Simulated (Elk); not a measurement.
# Potassium bromide film above its computed absorption edge: optical constants, absorbed share and quarter-wave coating

Thin alkali-halide films serve as ultraviolet photocathodes, where only absorbed light can release electrons. For a 40 nm film of rock-salt KBr on a transparent substrate, the designer wants to know how much light is absorbed, what coating would suppress the front reflection, and whether intensities may be added instead of amplitudes. The first attempt below contains an error in the optical constants, which a check exposes and which is then corrected.

## From the dielectric function to the index

Maxwell's equations for a plane wave in a nonmagnetic medium give $N^2=\varepsilon$, with $N=n+i\kappa$ and $\varepsilon=\varepsilon_1+i\varepsilon_2$. The field varies as $e^{2\pi iNz/\lambda}$, so the intensity decays as $e^{-\alpha z}$ with $\alpha=4\pi\kappa/\lambda$.

The dielectric function was computed from semilocal bands with independent electrons and holes. The starting structure came from the Crystallography Open Database.

| quantity | symbol | value | unit | origin |
| --- | --- | --- | --- | --- |
| origin of the cell | $\text{cell}$ | measured (diffraction) | – | structure |
| k-point mesh of the calculation | $\mathbf{k}$ | 12×12×12 | – | setting of the run |
| Lorentzian broadening of the spectrum | $\eta$ | 0.1 | eV | setting of the run |
| least direct gap | $E_g^{dir}$ | 4.288 | eV | computed [1] |
| photon energy | $E$ | 5.531 | eV | chosen condition |
| ε₁ at that energy | $\varepsilon_1$ | 4.252 | – | computed [2] |
| ε₂ at that energy | $\varepsilon_2$ | 0.9987 | – | computed [2] |
| film thickness | $d$ | 40 | nm | chosen condition |
| refractive index of the substrate | $n_s$ | 1.45 | – | chosen condition |

[1] Computed: Elk 11.2.3, DFT, PBEsol, all-electron APW+lo, Dirac cores, scalar-relativistic bands, ground state.

[2] Computed: Elk 11.2.3, DFT, PBEsol, all-electron APW+lo, Dirac cores, scalar-relativistic bands, independent-particle optical response without local fields.

Constants: $hc$ = 1239.8 eV nm.

The wavelength and the modulus of $\varepsilon$ are

$$\lambda=\frac{hc}{E}=\frac{1239.8\ \text{eV nm}}{5.531\ \text{eV}}=224.2\ \text{nm},$$

$$|\varepsilon|=\sqrt{4.252^2+0.9987^2}=4.368.$$

The real part of the square root is

$$n=\sqrt{\frac{|\varepsilon|+\varepsilon_1}{2}}=\sqrt{\frac{4.368+4.252}{2}}=2.076.$$

Since $N$ is the root of $\varepsilon$, its imaginary part is taken from the root of the imaginary part:

$$\kappa=\sqrt{\varepsilon_2}=\sqrt{0.9987}=0.9993.$$

## The check and the repair

Squaring $N$ must return $\varepsilon$. Its real part, $n^2-\kappa^2$, is about $4.3-1.0=3.3$, but $\varepsilon_1$ is 4.252. The discrepancy is far beyond rounding.

The fault is that a complex root cannot be taken part by part. Written out,

$$(n+i\kappa)^2=n^2-\kappa^2+2in\kappa,$$

so $\varepsilon_2=2n\kappa$, and

$$\kappa=\frac{\varepsilon_2}{2n}=\frac{0.9987}{2\times2.076}=0.2405.$$

Now $\kappa^2$ is only about 0.06, and $n^2-\kappa^2$ agrees with $\varepsilon_1$. The wrong value would have made the absorption coefficient about four times too large.

## Absorption by ray optics

With $10^7$ nm in a centimetre,

$$\alpha=\frac{4\pi\times0.2405}{224.2\ \text{nm}}\times10^7\ \frac{\text{nm}}{\text{cm}}=1.35\times10^5\ \text{cm}^{-1}.$$

The absorption depth $1/\alpha$ is about 74 nm, longer than the film is thick. One pass transmits

$$\tau=e^{-\alpha d}=\exp(-1.35\times10^5\times40\times10^{-7})=0.583.$$

Continuity of the tangential fields gives Fresnel's reflectivity, $R=|(N_1-N_2)/(N_1+N_2)|^2$. For the front and back faces,

$$R_1=\frac{(2.076-1)^2+0.2405^2}{(2.076+1)^2+0.2405^2}=\frac{1.216}{9.520}=0.128,$$

$$R_2=\frac{(2.076-1.45)^2+0.2405^2}{(2.076+1.45)^2+0.2405^2}=\frac{0.4497}{12.49}=0.0360.$$

A single pass absorbs

$$A_1=(1-R_1)(1-\tau)=(1-0.128)(1-0.583)=0.364.$$

The back face returns a share $R_2\tau$ for a second pass, and each full round trip multiplies the intensity by $R_1R_2\tau^2$. Summing the geometric series gives

$$A=\frac{(1-R_1)(1-\tau)(1+R_2\tau)}{1-R_1R_2\tau^2}=\frac{0.3713}{0.9984}=0.372.$$

## Adding amplitudes: coating and film

If the waves keep their phase relation, their amplitudes must be added. With face amplitudes $r_1,r_2$ and round-trip factor $p$, the corresponding series gives Airy's formula,

$$r=\frac{r_1+r_2p}{1+r_1r_2p}.$$

For a lossless quarter-wave coating of index $n_c$ on the KBr, $p=-1$. Inserting the Fresnel amplitudes of its two faces gives

$$r=\frac{N-n_c^2}{N+n_c^2}.$$

For small $\kappa$ this vanishes at $n_c=\sqrt n$:

$$n_c=\sqrt{2.076}=1.44,\qquad d_c=\frac{\lambda}{4n_c}=\frac{224.2\ \text{nm}}{4\times1.44}=38.9\ \text{nm}.$$

The cancellation is not perfect. Absorption leaves $|r|^2\approx(\kappa/2n)^2$, about 0.003, and light returning from the back of the film is not removed either.

For the uncoated film, the optical thickness in half wavelengths is

$$\frac{2nd}{\lambda}=\frac{2\times2.076\times40}{224.2}=0.741.$$

The amplitudes follow from

$$r_1=\frac{1-N}{1+N},\quad r_2=\frac{N-n_s}{N+n_s},\quad p=e^{4\pi iNd/\lambda}.$$

With $t_1=1+r_1$ and $t_2=1+r_2$, the reflected and transmitted shares are

$$R=|r|^2,\qquad T=\frac{n_s|t_1t_2|^2|p|}{|1+r_1r_2p|^2}.$$

In the last row of the table, the two columns hold the real quantities $R$ and $T$, in that order.

amplitudes for the coherent sum: r = (r₁ + r₂p)/(1 + r₁r₂p), with R = ∣r∣², T = n_s∣t₁t₂∣²∣p∣/∣1 + r₁r₂p∣², t₁ = 1 + r₁, t₂ = 1 + r₂ (from n, κ, d and λ above):

| quantity | real part | imaginary part |
| --- | --- | --- |
| r₁ = (1 − N)/(1 + N) | −0.354 | −0.0505 |
| r₂ = (N − n_s)/(N + n_s) | 0.181 | 0.0558 |
| p = exp(4πiNd/λ) | −0.0338 | −0.582 |
| R and T of the film | 0.136 | 0.511 |

Energy conservation gives the coherent absorbed share, $1-0.136-0.511=0.353$.

| quantity | model | reference value | unit | model less reference |
| --- | --- | --- | --- | --- |
| absorbed share, all passes | 0.372 | 0.353 (a) | – | +0.019 (+5.4 %) |
| absorbed share, single pass | 0.364 | 0.353 (a) | – | +0.011 (+3.1 %) |
| front-face reflectivity, against the reflectance of the whole film | 0.128 | 0.136 (a) | – | −0.0080 (−5.9 %) |

(a) Exact coherent solution for the same film (Airy's formula with the complex index).

## Where the difference comes from

The reference is the exact solution for a smooth, parallel film with the same optical constants; it is not a measurement. Ray optics overstates the absorption by 0.019, and the amplitudes show why.

- **Repeated reflections.** In the denominator of $T$, $2\,\mathrm{Re}(r_1r_2p)$ is about $-0.03$. This raises the transmission by roughly 0.013 over the intensity sum.
- **Overlap at the back face.** Inside the film the electric field there is proportional to $1+r_2$ and the magnetic field to $N(1-r_2)$. The real part of the first times the conjugate of the second gives a transmitted fraction $1-R_2+2(\kappa/n)\,\mathrm{Im}\,r_2$. The last term, absent from ray optics, adds about 0.007 to $T$.

Together they account for the miss. The single-pass estimate lies closer only because it omits the absorption of returning light, which partly offsets these terms.

The front-face reflectivity falls below the film's reflectance for another reason: it omits light returned by the back face. Adding that light as intensity, about 0.009, brings the two into agreement.

The small effect of interference on reflectance is particular to this thickness. The film lies about midway between a quarter-wave film, whose face reflections add, and a half-wave film, where they tend to cancel. At those thicknesses the interference term in the reflectance could reach roughly 0.08 in size. The error in the absorbed share depends on thickness too. With the same optical constants, a quarter-wave film reflects more than ray optics predicts and transmits less. The extra reflection is the larger change, so ray optics overstates the absorbed share by more than it does at 40 nm. In a half-wave film both changes are reversed, and ray optics understates the absorbed share. A smooth film this thin therefore needs the coherent sum, even though ray optics comes close at 40 nm.

## What this says about KBr

The modest computed index makes both faces weak reflectors, especially the one against the substrate. Weak reflections limit what interference can do, but the shift of only about 5 % in the absorbed share also depends on the chosen thickness. It can't be carried over to other films of the same index.

Nor does the near agreement at 40 nm show that real KBr absorbs a third of the light at 5.531 eV. The photon lies about 1.2 eV above the computed direct gap, but semilocal bands place the edge of this strongly ionic crystal much too low. A pure real film is essentially transparent at this energy, so its true $\varepsilon_2$, and with it the absorbed share, would be close to zero.

Nor would moving the computed spectrum rigidly to higher energy suffice. In KBr the electron and hole bind strongly, and the onset of absorption is dominated by sharp exciton peaks that independent particles cannot produce. The absorbed share and coating found here describe the model crystal; a photocathode design needs measured optical constants, or ones computed with a corrected gap and excitons, at a photon energy above the real edge.

Wall times in the study that this comes from, which may hold more runs than are used here (Elk, PBEsol, LAPW, KBr, 2 atoms), all on 4 threads of Intel Xeon Platinum 8375C at 2.90GHz (Ice Lake), shared host:

| run | k-mesh | runs | wall time |
| --- | --- | --- | --- |
| SCF | 9×9×9 | 4 | 6.2 to 8.9 s each |
| SCF | 12×12×12 | 2 | 8.7 to 10 s each |
| independent-particle spectrum | 12×12×12 | 1 | 4 s |

Each time is that of one step. Some steps read the files of earlier runs, which need not all be listed here.
